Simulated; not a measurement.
# V_C-Sb_C in C (Fd-3m), charge +1

How does the lattice of C (Fd-3m) respond to V_C-Sb_C at charge +1, and which states lie at the filling edge? The model is a cell of 128 host atoms with 1 site emptied and Sb put on another atom's site.

Calculated with an electronic-structure code; plane-wave PAW DFT, PBEsol; relaxation and single points of a defect supercell at fixed charge in a uniform background.

**1. Starting point**

The cell holds 127 atoms: 126 C and 1 Sb. Cell: a = 10.052 Å, b = 10.052 Å, c = 10.052 Å, α = 60.0°, β = 60.0°, γ = 60.0°. It derives from C (space group Fd-3m). Nearest the centre at fractional (0.406, 0.531, 0.531): Sb54 at 0.77 Å, C53 at 1.94 Å, C55 at 1.94 Å, C85 at 1.94 Å, C84 at 1.94 Å, C78 at 1.94 Å, C61 at 1.94 Å, C56 at 2.63 Å. The cell carries charge +1.

The host's dielectric constants go in as inputs: 5.87 for the electrons alone, 5.87 with the ions, from a response run on this crystal (DFPT, PBEsol) at that run's own cell.

The cell's shortest repeat is 10.1 Å.

The total moment is held at 2 μB.

**2. Relaxation, PBEsol**

Random displacements of about 0.05 Å break the site symmetry at the start, so that the relaxation can reach a distorted minimum if there is one. Forces are taken at one point at (¼, ¼, ¼). The cell holds 1 electron fewer than the neutral one, with a uniform background that keeps it neutral on the whole. The moment is locked at 2 μB to get this spin state; other moments, where tried, are runs of their own.

qp1_M2.relax/input.yaml reads:

```yaml
crystal:
  lattice:
    - [0.0, 1.77688093, 1.77688093]
    - [1.77688093, 0.0, 1.77688093]
    - [1.77688093, 1.77688093, 0.0]
  atoms:
    - { symbol: C, position: [0.0, 0.0, 0.0] }
    - { symbol: C, position: [0.25, 0.25, 0.25] }
  supercell: [4, 4, 4]
  defects: [{ vacancy: 84 }, { substitution: { at: 53, symbol: Sb } }]
total_charge: 1
basis:
  ecutwfc: 420
  xc_grid: 2
hamiltonian:
  xc: pbesol
  pseudopotentials: { kind: paw, paw: { folder: soft_1 }, xc_functional: pbe }
kpoints:
  mp_grid: { grid: [1, 1, 1], shift: [0.25, 0.25, 0.25] }
magnetization:
  spin_polarized: true
  initial_magnetization: 2
  spin_locking: { lock_magnetization: hard }
scf:
  occupations: { method: fixed }
  max_iter: 80
output:
  forces: true
  charged_corrections:
    epsilon: 5.87
    static_epsilon: 5.87
    defect_position: [0.40625, 0.53125, 0.53125]
relax:
  f_tol: 0.02
  max_steps: 80
  random_displacement: { amplitude: 0.05, seed: 4449 }
checkpoint:
  write: "../qp1_M2.relax.run"
  compress: false
  write_wavefunctions: true
  write_every: 100000
```

Command:

```bash
> dft run input.yaml --threads 4 --pin off --max-ram 15073MiB --backend cpu --events-out ev --progress --plain --runs-dir out
```

Numbers of over 12 decimals in the logs are rounded to 6 here.

Output:

```text
[... repeated set-up lines and file paths are left out, and long positions are rounded to six places ...]
Engine: dft, aarch64-unknown-linux-gnu
Pseudopotentials: kind: paw
Pseudopotential: C, paw, valence charge 4, recommended cutoff 420 eV (normal), soft_1/C.paw
Pseudopotential: Sb, paw, valence charge 15, recommended cutoff 420 eV (normal), soft_1/Sb.paw
Functional definition: PBEsol
  exchange = pbesol_x
  correlation = pbesol_c
Crystal: 127 atoms, lattice volume = 718.100 Å³
Basis set: ecut = 420 eV, 14163 PW (Γ), exchange–correlation on 144×144×144 points (8 copies of the dense FFT grid, shifted against one another)
Bands: 387, of which v1, the nominal top of the filled ones, is band 259 counted from 1 (258 counted from 0)
Symmetry: 1 space group operations
k-points: 1
Non-local potential: C, projectors of the file, l = 0: 2, l = 1: 2, l = 2: 1
Non-local potential: Sb, projectors of the file, l = 0: 2, l = 1: 2, l = 2: 2, l = 3: 1
PAW form: soft (Blöchl's): semilocal exchange-correlation on the pseudo side does not see the compensation charge
PAW frozen core: C, regenerated for the run's functional, and the local potential with it (the file was generated under x = pbe(κ = 0.804, μ = 0.219515), c = pbe(β = 0.066725))
PAW frozen core: Sb, regenerated for the run's functional, and the local potential with it (the file was generated under x = pbe(κ = 0.804, μ = 0.219515), c = pbe(β = 0.066725))
PAW one-centre angular grid: C, 110 points (default); XC on 64 Gauss nodes
PAW one-centre angular grid: Sb, 590 points (default); XC on 64 Gauss nodes
Initial density: superposition of atomic densities (chi_scale 0.1, normalization cell, long waves kept (reshape's long-wave potential 0.25 eV rms))
Starting moments: Σ|m| = 2 μB on 127 of 127 sites
Initial wavefunctions: pseudopotential atomic-orbital guess
Functional: x = pbesol(κ = 0.804, μ = 0.123457), c = pbesol(β = 0.046)
SCF iter   1: F=—  HF=-37504.214756 eV  |F-HF|=—  |Δ(HF+E_count)|=         —  Δρ=7.29e-2 (↑7.29e-2 ↓7.23e-2)  dr2=1.09e2  dr2_m=4.77e-1  M=2.000 μB ∫|m|=2.004 μB  β_m=0.30  ethr=3.10e-3  ⟨swp⟩=5.0  Hψ=2610  notcnv=0  defer=250
preconditioner: auto → Resta (q_TF=auto, 2.584 Å⁻¹)  ε∞=4.3  [insulator: Δε(μ)=1.122 eV  Ē_g=17.112 eV  n_scr=180 (ndim 8)  ℏωp=31.2 eV  f_vac=0.000  ε∞_Penn≈4.3]
spin=Collinear: Resta preconditioning applied to the charge; magnetization (m = ρ↑ − ρ↓) channel mixes plain (no charge-response kernel on spin).
SCF iter   2: F=—  HF=-37484.259762 eV  |F-HF|=—  |Δ(HF+E_count)|=    2.00e1  Δρ=5.21e-2 (↑5.21e-2 ↓5.18e-2)  dr2=5.59e1  dr2_m=2.71e-1  M=2.000 μB ∫|m|=2.014 μB  β_m=0.65  ethr=3.10e-3  ⟨swp⟩=2.5  Hψ=1306  notcnv=0  defer=249
SCF iter   3: F=—  HF=-37463.021298 eV  |F-HF|=—  |Δ(HF+E_count)|=    2.12e1  Δρ=4.63e-3 (↑4.63e-3 ↓4.58e-3)  dr2=4.04e-1  dr2_m=1.87e-3  M=2.000 μB ∫|m|=2.132 μB  β_m=0.70  ethr=3.10e-3  ⟨swp⟩=3.5  Hψ=1065  notcnv=0  defer=251
SCF iter   4: F=—  HF=-37463.102229 eV  |F-HF|=—  |Δ(HF+E_count)|=   8.09e-2  Δρ=1.78e-3 (↑1.75e-3 ↓1.78e-3)  dr2=3.82e-2  dr2_m=3.06e-4  M=2.000 μB ∫|m|=2.160 μB  β_m=0.84  ethr=7.80e-5  ⟨swp⟩=3.0  Hψ=1329  notcnv=0  defer=250
SCF iter   5: F=—  HF=-37463.129098 eV  |F-HF|=—  |Δ(HF+E_count)|=   2.69e-2  Δρ=3.30e-4 (↑3.30e-4 ↓3.05e-4)  dr2=2.78e-3  dr2_m=1.84e-5  M=2.000 μB ∫|m|=2.171 μB  β_m=0.82  ethr=7.38e-6  ⟨swp⟩=2.5  Hψ=1059  notcnv=0  defer=252
SCF iter   6: F=—  HF=-37463.128525 eV  |F-HF|=—  |Δ(HF+E_count)|=   5.73e-4  Δρ=7.88e-5 (↑7.46e-5 ↓7.88e-5)  dr2=1.28e-4  dr2_m=1.48e-6  M=2.000 μB ∫|m|=2.174 μB  β_m=0.81  ethr=5.36e-7  ⟨swp⟩=2.5  Hψ=1296  notcnv=0  defer=251
SCF iter   7: F=—  HF=-37463.128540 eV  |F-HF|=—  |Δ(HF+E_count)|=   1.54e-5  Δρ=2.23e-5 (↑2.23e-5 ↓2.18e-5)  dr2=7.54e-6  dr2_m=1.83e-7  M=2.000 μB ∫|m|=2.174 μB  β_m=0.85  ethr=1.93e-9  ⟨swp⟩=3.0  Hψ=2602  notcnv=0
SCF iter   8: F=-37463.128542 eV  HF=-37463.128542 eV  |F-HF|=8.02e-8  |Δ(HF+E_count)|=   2.22e-6  Δρ=4.98e-6 (↑4.77e-6 ↓4.98e-6)  dr2=3.03e-7  dr2_m=2.59e-8  M=2.000 μB ∫|m|=2.175 μB  ethr=1.46e-9  ⟨swp⟩=3.5  Hψ=1819  notcnv=0
SCF 1 converged in 8 iterations: F = -37463.128542 eV  dr2 = 3.03e-7
  greatest PAW one-centre occupation: 1.000 electrons in one spin orbital (limit 2), on the Sb atom at site 53 (counted from 0), in its partial waves of l = 2
relax step   1: F+E_penalty+E_count = -37463.12854234 eV  Δ(F+E_penalty+E_count) = +0.000e0 eV  max|allowed force component| = 2.887e1 eV/Å  Δτ_max = 0.0000 Å  (8 SCF iters, dr2 threshold 1.00e-5 eV, accepted)
[... the SCF cycles and remarks between the steps are left out from here to the last step ...]
relax step   2: F+E_penalty+E_count = -37482.00589534 eV  Δ(F+E_penalty+E_count) = -1.888e1 eV  max|allowed force component| = 9.949e0 eV/Å  Δτ_max = 0.1912 Å  (6 SCF iters, dr2 threshold 1.00e-4 eV, accepted)
relax step   3: F+E_penalty+E_count = -37486.82677645 eV  Δ(F+E_penalty+E_count) = -4.821e0 eV  max|allowed force component| = 4.709e0 eV/Å  Δτ_max = 0.1948 Å  (6 SCF iters, dr2 threshold 1.00e-4 eV, accepted)
relax step   4: F+E_penalty+E_count = -37488.31972044 eV  Δ(F+E_penalty+E_count) = -1.493e0 eV  max|allowed force component| = 1.720e0 eV/Å  Δτ_max = 0.1987 Å  (6 SCF iters, dr2 threshold 1.00e-4 eV, accepted)
relax step   5: F+E_penalty+E_count = -37488.66948286 eV  Δ(F+E_penalty+E_count) = -3.498e-1 eV  max|allowed force component| = 3.103e-1 eV/Å  Δτ_max = 0.1856 Å  (6 SCF iters, dr2 threshold 1.00e-4 eV, accepted)
relax step   6: F+E_penalty+E_count = -37488.68288067 eV  Δ(F+E_penalty+E_count) = -1.340e-2 eV  max|allowed force component| = 8.093e-2 eV/Å  Δτ_max = 0.0128 Å  (5 SCF iters, dr2 threshold 6.02e-6 eV, accepted)
relax step   7: F+E_penalty+E_count = -37488.68380672 eV  Δ(F+E_penalty+E_count) = -9.260e-4 eV  max|allowed force component| = 3.042e-2 eV/Å  Δτ_max = 0.0029 Å  (5 SCF iters, dr2 threshold 4.09e-7 eV, accepted)
SCF iter   1: F=—  HF=-37488.684801 eV  |F-HF|=—  |Δ(HF+E_count)|=         —  Δρ=6.52e-5 (↑6.52e-5 ↓6.29e-5)  dr2=8.35e-5  dr2_m=1.06e-6  M=2.000 μB ∫|m|=2.142 μB  β_m=0.30  ethr=1.82e-7  ⟨swp⟩=4.0  Hψ=1450  notcnv=0  defer=252
SCF iter   2: F=—  HF=-37488.684088 eV  |F-HF|=—  |Δ(HF+E_count)|=   7.13e-4  Δρ=4.50e-5 (↑4.50e-5 ↓4.31e-5)  dr2=3.52e-5  dr2_m=5.58e-7  M=2.000 μB ∫|m|=2.142 μB  β_m=0.59  ethr=1.61e-8  ⟨swp⟩=1.0  Hψ=790  notcnv=0  defer=238
SCF iter   3: F=—  HF=-37488.684076 eV  |F-HF|=—  |Δ(HF+E_count)|=   1.15e-5  Δρ=5.66e-6 (↑5.66e-6 ↓5.32e-6)  dr2=4.72e-7  dr2_m=1.49e-8  M=2.000 μB ∫|m|=2.142 μB  β_m=0.65  ethr=6.79e-9  ⟨swp⟩=2.0  Hψ=940  notcnv=0  defer=238
iter 4 did not close the SCF: its close was put off for a magnetic moment that had not settled (scf_convergence_deferred on its scf_iter line)
SCF iter   4: F=-37488.684076 eV  HF=-37488.684076 eV  |F-HF|=1.02e-8  |Δ(HF+E_count)|=   9.37e-8  Δρ=1.31e-6 (↑1.31e-6 ↓1.22e-6)  dr2=3.14e-8  dr2_m=1.13e-9  M=2.000 μB ∫|m|=2.142 μB  β_m=0.73  ethr=1.93e-11  ⟨swp⟩=4.0  Hψ=2319  notcnv=0
SCF iter   5: F=-37488.684076 eV  HF=-37488.684076 eV  |F-HF|=3.42e-10  |Δ(HF+E_count)|=   1.12e-9  Δρ=3.18e-7 (↑3.14e-7 ↓3.18e-7)  dr2=1.99e-9  dr2_m=8.90e-11  M=2.000 μB ∫|m|=2.142 μB  ethr=6.06e-12  ⟨swp⟩=1.0  Hψ=1600  notcnv=0
SCF 8 converged in 5 iterations: F = -37488.684076 eV  dr2 = 1.99e-9
relax step   8: F+E_penalty+E_count = -37488.68407634 eV  Δ(F+E_penalty+E_count) = -2.696e-4 eV  max|allowed force component| = 4.747e-3 eV/Å  Δτ_max = 0.0012 Å  (5 SCF iters, accepted)
NSCF: frozen V_eff on 1 k-points
the band table was solved once a step of the walk had ended and its energy, with any forces and stress, was formed, with the checks that follow a solve (3594 applications of the Hamiltonian). They found nothing against the state; [...]
SCF converged after 5 iterations
Magnetization: 2.0000 μB (260.0000 up, 258.0000 down)
Absolute magnetization: 2.1603 μB (∫|ρ↑−ρ↓|, with the PAW one-centre terms)
Spin contamination: 0.0037 ħ² per cell (⟨S²⟩ above its minimum at these occupations)
Per-site moments (μB) at R_I (Å): [(0.000776011, 0.634047), (0.000515591, 0.633909), (0.00118845, 0.633321), [... 124 left out ...]
Free energy (F): -37488.684076 eV
Harris-Foulkes:  -37488.684076 eV  (|F-HF|=3.42e-10)
Internal energy: -37488.684076 eV  (E = F + TS)
E sigma→0 (E₀):  -37488.684076 eV
Fermi energy:    14.477823 (↑ 14.477823, ↓ 13.449067) eV
--- Per-component energies (eV) ---
  E_band       = 2255.365393
  E_kinetic    = 11532.502982
  E_local      = -8123.910923  (includes V_loc(G=0)·N_el)
  E_nonlocal   = 3293.058510
  E_hartree    = 2202.463527
  E_xc         = -6077.133811
  E_vxc        = -7498.423705  (∫ρ·V_xc dr)
  E_paw        = -16581.962802  (= ΣΔE_a)
  E_vpaw       = -1352.791208  (= ΣTr[D̂ρ^β])
  E_aug_tail   = 0.002713  (compensation charges beyond the density's cutoff)
  E_ewald      = -23736.694790
  E_core_change = 2.990516  (= ΣΔE_core)
  E_smearing   = -0.000000  (= −TS)
  E_closure    = 0.000000  (closes the sum)
  E_deformation_potential = 22.098955  (in the stress; not in F)
  Σ components = -37488.684076   (vs F -37488.684076, Δ=0.00e0)
--- Forces (eV/Å), atoms counted from 1 ---
  atom   1  C      0.00118122     0.00002183     0.00010181
  atom   2  C     -0.00115333     0.00033980    -0.00039116
  [... 50 atoms left out ...]
  atom  53  C     -0.00345761     0.00043501     0.00064411
  atom  54  Sb    -0.00096128     0.00239096    -0.00014300
  atom  55  C     -0.00134911     0.00168852     0.00248463
  [... 5 atoms left out ...]
  atom  61  C      0.00086141    -0.00019575     0.00466080
  [... 16 atoms left out ...]
  atom  78  C     -0.00063749    -0.00124525    -0.00474650
  [... 5 atoms left out ...]
  atom  84  C      0.00219915    -0.00046751    -0.00354968
  atom  85  C      0.00246265    -0.00279265    -0.00195654
  atom  86  C     -0.00052385     0.00105088     0.00198799
  [... 3 atoms left out ...]
  atom  90  C      0.00114928     0.00156000    -0.00155470
  [... 1 atom left out ...]
  atom  92  C      0.00028964     0.00112430    -0.00019677
  [... 35 atoms left out ...]
  max |Σ_I F_I| component: 2.07e-5 eV/Å
--- Charged-cell corrections in eV (Makov–Payne, q = +1.000 e, ε = 5.870) ---
  F (periodic)     = -37488.684076  (uncorrected; the corrections below are reported, never added to it)
  E_corr1          = +0.395605  (monopole, q²α_M/2εL)
  F Makov-Payne    = -37488.288471  (F + E_corr1; no measured alignment; for a localised charge, not one spread in a band: unchecked)
  no potential alignment in this run, which stands beside a crystal: run the host's input off dft write-host-input, and read the two finished runs by dft place-levels (neither reads a slab, a wire or a sheet, whose cell leaves a vacuum)
--- Band table (eV) ---
  k-point 0 ↑: bands = ["-15.5208", "-15.5184", "-15.3652", "-15.3597", [... 379 left out ...] "24.6056", "24.6973", "24.7057", "24.7622"]
  k-point 0 ↓: bands = ["-15.4866", "-15.4846", "-15.3440", "-15.3387", [... 379 left out ...] "24.6180", "24.7295", "24.7332", "24.7821"]
--- Relaxed structure (8 steps of the walk, 8 accepted, 0 SCFs on fresh bases) ---
  F+E_penalty+E_count = -37488.68407634 eV   max|allowed force component| = 4.747e-3 eV/Å
  atoms:
    - { symbol: C, position: [-0.000701, -0.000103, 0.000723] }
    - { symbol: C, position: [0.061906, 0.062343, 0.063168] }
    [... 50 atoms left out ...]
    - { symbol: C, position: [0.247945, 0.489891, 0.490717] }
    - { symbol: Sb, position: [0.405646, 0.531163, 0.531977] }
    - { symbol: C, position: [0.248107, 0.489915, 0.771937] }
    [... 5 atoms left out ...]
    - { symbol: C, position: [0.248110, 0.771093, 0.490748] }
    [... 16 atoms left out ...]
    - { symbol: C, position: [0.563196, 0.291219, 0.573214] }
    [... 5 atoms left out ...]
    - { symbol: C, position: [0.563207, 0.572396, 0.292017] }
    - { symbol: C, position: [0.563368, 0.572417, 0.573248] }
    - { symbol: C, position: [0.499582, 0.500683, 0.756556] }
    [... 3 atoms left out ...]
    - { symbol: C, position: [0.499651, 0.755872, 0.243699] }
    [... 1 atom left out ...]
    - { symbol: C, position: [0.499587, 0.755724, 0.501507] }
    [... 35 atoms left out ...]
```

Run time: 3.7 min. Hardware: 4 threads of Arm Neoverse V2, shared host; peak memory 3.3 GiB.

Relaxation path:

```csv
step,energy less that of the first step (eV),largest force component (eV/Å)
1,0.0000,28.8675
2,-18.8774,9.9494
3,-23.6982,4.7089
4,-25.1912,1.7201
5,-25.5409,0.3103
6,-25.5543,0.0809
7,-25.5553,0.0304
8,-25.5555,0.0047
```

The atoms that moved most (Å, from the sites as typed, ahead of the random displacement, the mean shift of all atoms taken out):

```csv
atom,dx,dy,dz,length
Sb54,-0.441,0.441,0.441,0.763
C53,-0.139,-0.085,-0.085,0.184
C85,0.146,0.078,0.078,0.183
C55,0.083,0.138,-0.084,0.182
C61,0.083,-0.084,0.138,0.181
C84,-0.076,-0.145,0.077,0.181
C78,-0.076,0.077,-0.145,0.181
C48,0.011,0.045,-0.048,0.066
```

The largest force component ends at 0.0047 eV/Å, within the tolerance of 0.02 eV/Å. The energy fell by 25.56 eV, counted from the randomly displaced start.

The atoms nearest to the centre after the run:

```csv
atom,distance (Å)
Sb54,0.007
C84,2.075
C78,2.081
C61,2.083
C85,2.083
C53,2.086
C55,2.089
C83,2.685
C90,2.686
C52,2.687
C92,2.687
C60,2.689
C77,2.689
C46,2.691
C86,2.691
C62,2.691
```

(Continued in part 2 of 2.)

[Logs are printed without paths, hosts, clocks, repeated set-up lines and the standing remarks that a program may print on its own settings, such as how far it seeks lower states.]

[Hosts, paths, dates, database ids (printed as entryN), source tags and the programs' standing remarks are cut or masked in the printed files.]

[A defect's name tells the site on which it was built; relaxed atoms can leave that site.]

[For some hosts the program warned that the k-mesh of the response run may be too coarse for force constants and the static dielectric constant; such warnings are not shown here.]
